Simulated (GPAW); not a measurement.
# Cost against accuracy in the optics of BAs, part 2 of 2

Settings are changed, step by step, from a base run on BAs.

GPAW 26.7.0; DFT, LDA, plane-wave PAW (GPAW data sets), scalar-relativistic, RPA, optical limit.

So far, electronic dielectric constant ε∞, mean over x, y and z (by symmetry where fewer were run): step 3 (dielectric function, RPA) 9.71.

### 7. Scissors of 1.6 eV

Input file df.py:

```python
from gpaw.response.df import DielectricFunction

df = DielectricFunction('full.gpw', frequencies={'type': 'nonlinear', 'domega0': 0.03, 'omega2': 8},
                        ecut=50,
                        eta=0.15,
                        nbands=27,
                        eshift=1.6,
                        txt='df.txt')
for direction in ['x']:
    df.get_dielectric_function(xc='RPA', direction=direction, filename=f'df_{direction}.csv')
```

Launch:

```console
> OMP_NUM_THREADS=1 python df.py
```

Numbers of over 12 decimals in the logs are rounded to 6 here.

The program printed:

```text
Using integrator: PointIntegrator
NonLinearFrequencyDescriptor(from 0.000 to 64.253 eV, 496 points)
Nonperiodic BCs:  [False False False]
Using integrator: PointIntegrator
NonLinearFrequencyDescriptor(from 0.000 to 64.253 eV, 496 points)
Nonperiodic BCs:  [False False False]

Calculating chi0 body with:
    Ground state adapter containing:
    Number of spins: 1
    Number of kpoints: 1728
    Number of irreducible kpoints: 72
    Number of completely occupied states: 4
    Number of partially occupied states: 4

    Linear response parametrization:
    q_c: [0.0, 0.0, 0.0]
[...]
Calculating chi0 optical extensions with:
    Ground state adapter containing:
    Number of spins: 1
    Number of kpoints: 1728
    Number of irreducible kpoints: 72
    Number of completely occupied states: 4
    Number of partially occupied states: 4

    Linear response parametrization:
    Number of frequency points: 496
    Planewave cutoff: 50.0
    Number of bands: 27
    Number of planewaves: 15
    Broadening (eta): 0.15
Integrating chi0 head and wings.

Symmetries of q_c:
    Direct symmetries (Uq -> q): 24
    Indirect symmetries (TUq -> q): 24
In total 48 allowed symmetries.

72 groups of equivalent kpoints. 95.833333% reduction.

Integral kind: spectral function wings
```

Run time: 4.8 s. Hardware: 1 thread of Arm Neoverse V1, shared host; peak memory 0.2 GiB.

Read-outs, printed or worked out from the files:

* electronic dielectric constant ε∞, mean over x, y and z (by symmetry where fewer were run): 7.807
* main peak of Im epsilon, first axis: 7.094 eV

The Im ε has structure finer than the step of the table below, so its rows give means over 0.5 eV, whole bins alone (the curve runs from 0 to 14.0 eV). Peaks (eV: height): base run 5.51: 32.0, 6.49: 20.8; scissors of 1.6 eV 7.10: 32.1, 8.09: 20.7.

The runs together. The Im ε by photon energy; means over each step:

| photon energy (eV) | base run | scissors of 1.6 eV |
| --- | --- | --- |
| 0.5 | 0.0465 | 0.0201 |
| 1.0 | 0.0995 | 0.0416 |
| 1.5 | 0.169 | 0.0662 |
| 2.0 | 0.274 | 0.0964 |
| 2.5 | 0.474 | 0.136 |
| 3.0 | 1.16 | 0.192 |
| 3.5 | 4.41 | 0.281 |
| 4.0 | 9.25 | 0.448 |
| 4.5 | 13.0 | 0.932 |
| 5.0 | 17.9 | 3.43 |
| 5.5 | 26.7 | 8.56 |
| 6.0 | 14.8 | 12.2 |
| 6.5 | 18.3 | 16.4 |
| 7.0 | 10.7 | 26.8 |
| 7.5 | 7.08 | 16.1 |
| 8.0 | 4.90 | 18.2 |
| 8.5 | 4.04 | 12.3 |
| 9.0 | 4.68 | 7.67 |
| 9.5 | 3.24 | 5.26 |
| 10.0 | 2.31 | 3.94 |
| 10.5 | 1.48 | 4.90 |
| 11.0 | 1.60 | 3.42 |
| 11.5 | 1.79 | 2.56 |
| 12.0 | 1.50 | 1.59 |
| 12.5 | 1.33 | 1.54 |
| 13.0 | 1.03 | 1.83 |
| 13.5 | 1.09 | 1.58 |

ε∞ goes from 9.71 to 7.81 and the main peak goes from 5.50 to 7.09 eV, at about the same cost with the bands' step included (this step alone took 4.8 s, against 5 s).

### 8. Scissors of 2 eV

df.py: that of step 7 with these lines changed.

```diff
@@ -6,3 +6,3 @@
                         nbands=27,
-                        eshift=1.6,
+                        eshift=2.0,
                         txt='df.txt')
```

Launch:

```console
> OMP_NUM_THREADS=1 python df.py
```

The program printed:

```text
Using integrator: PointIntegrator
NonLinearFrequencyDescriptor(from 0.000 to 64.253 eV, 496 points)
Nonperiodic BCs:  [False False False]
Using integrator: PointIntegrator
NonLinearFrequencyDescriptor(from 0.000 to 64.253 eV, 496 points)
Nonperiodic BCs:  [False False False]

Calculating chi0 body with:
    Ground state adapter containing:
    Number of spins: 1
    Number of kpoints: 1728
    Number of irreducible kpoints: 72
    Number of completely occupied states: 4
    Number of partially occupied states: 4

    Linear response parametrization:
    q_c: [0.0, 0.0, 0.0]
[...]
Calculating chi0 optical extensions with:
    Ground state adapter containing:
    Number of spins: 1
    Number of kpoints: 1728
    Number of irreducible kpoints: 72
    Number of completely occupied states: 4
    Number of partially occupied states: 4

    Linear response parametrization:
    Number of frequency points: 496
    Planewave cutoff: 50.0
    Number of bands: 27
    Number of planewaves: 15
    Broadening (eta): 0.15
Integrating chi0 head and wings.

Symmetries of q_c:
    Direct symmetries (Uq -> q): 24
    Indirect symmetries (TUq -> q): 24
In total 48 allowed symmetries.

72 groups of equivalent kpoints. 95.833333% reduction.

Integral kind: spectral function wings
```

The job ended after 4.8 s (1 thread; peak memory 0.2 GiB).

This step gave:

```
electronic dielectric constant ε∞, mean over x, y and z (by symmetry where fewer were run) : 7.461
main peak of Im epsilon, first axis                                                        : 7.494 eV
```

The Im ε has structure finer than the step of the table below, so its rows give means over 0.5 eV, whole bins alone (the curve runs from 0 to 14.0 eV). Peaks (eV: height): base run 5.51: 32.0, 6.49: 20.8; scissors of 2 eV 7.50: 32.1, 8.52: 20.9.

The runs together. Im ε against photon energy; means over each step:

| photon energy (eV) | base run | scissors of 2 eV |
| --- | --- | --- |
| 0.5 | 0.0465 | 0.0169 |
| 1.0 | 0.0995 | 0.0348 |
| 1.5 | 0.169 | 0.0550 |
| 2.0 | 0.274 | 0.0791 |
| 2.5 | 0.474 | 0.110 |
| 3.0 | 1.16 | 0.151 |
| 3.5 | 4.41 | 0.212 |
| 4.0 | 9.25 | 0.310 |
| 4.5 | 13.0 | 0.505 |
| 5.0 | 17.9 | 1.19 |
| 5.5 | 26.7 | 4.44 |
| 6.0 | 14.8 | 9.28 |
| 6.5 | 18.3 | 13.0 |
| 7.0 | 10.7 | 17.9 |
| 7.5 | 7.08 | 26.7 |
| 8.0 | 4.90 | 14.9 |
| 8.5 | 4.04 | 18.3 |
| 9.0 | 4.68 | 10.8 |
| 9.5 | 3.24 | 7.13 |
| 10.0 | 2.31 | 4.94 |
| 10.5 | 1.48 | 4.08 |
| 11.0 | 1.60 | 4.73 |
| 11.5 | 1.79 | 3.27 |
| 12.0 | 1.50 | 2.35 |
| 12.5 | 1.33 | 1.51 |
| 13.0 | 1.03 | 1.62 |
| 13.5 | 1.09 | 1.81 |

ε∞ goes from 9.71 to 7.46 and the main peak goes from 5.50 to 7.49 eV, at about the same cost with the bands' step included (this step alone took 4.8 s, against 5 s).

### 9. The ladder

Times include the step that made the bands; memory is that of the last step alone.

Times are for 1 thread of Arm Neoverse V1, shared host. The series side by side:

| no. | run | electronic dielectric constant ε∞, mean over x, y and z (by symmetry where fewer were run) | main peak of Im epsilon, first axis (eV) | time | memory (GiB) |
| --- | --- | --- | --- | --- | --- |
| 1 | dielectric function, RPA | 9.707 | 5.495 | 44 s | 0.2 |
| 2 | scissors of 0.4 eV | 9.133 | 5.896 | 44 s | 0.2 |
| 3 | scissors of 0.8 eV | 8.632 | 6.294 | 44 s | 0.2 |
| 4 | scissors of 1.2 eV | 8.194 | 6.695 | 44 s | 0.2 |
| 5 | scissors of 1.6 eV | 7.807 | 7.094 | 44 s | 0.2 |
| 6 | scissors of 2 eV | 7.461 | 7.494 | 44 s | 0.2 |

### 10. Summary of results

```yaml
electronic_dielectric_constant_eps_infinity_mean_over_x_y_and_z_by_symmetry_where_fewer_were_run_rpa: 9.71
main_peak_of_im_epsilon_first_axis: 5.50 eV
```

In words: ε∞ moves most in “scissors of 2 eV” (-23 %), “scissors of 1.6 eV” (-20 %) and “scissors of 1.2 eV” (-16 %). On the mesh the gap is 1.14 eV and the least direct gap 3.27 eV, so on this mesh the band edges lie at different points. Across the runs of step 9 the electronic dielectric constant ε∞, mean over x, y and z (by symmetry where fewer were run) runs from 7.46 (scissors of 2 eV) to 9.71 (dielectric function, RPA). Excitons and phonon-assisted transitions are missing; LDA gaps are as a rule too small, which pulls the onset down and ε∞ up. The sum runs over mesh points, so small or evenly spaced maxima can still be ripples of the mesh.

[Machine, clock and banner lines and Python warnings are left out of the logs.]

[Logs are printed without paths, hosts, clocks, repeated set-up lines and the standing remarks that a program may print on its own settings, such as how far it seeks lower states.]

[Hosts, paths, dates, database ids (printed as entryN), source tags and the programs' standing remarks are cut or masked in the printed files.]
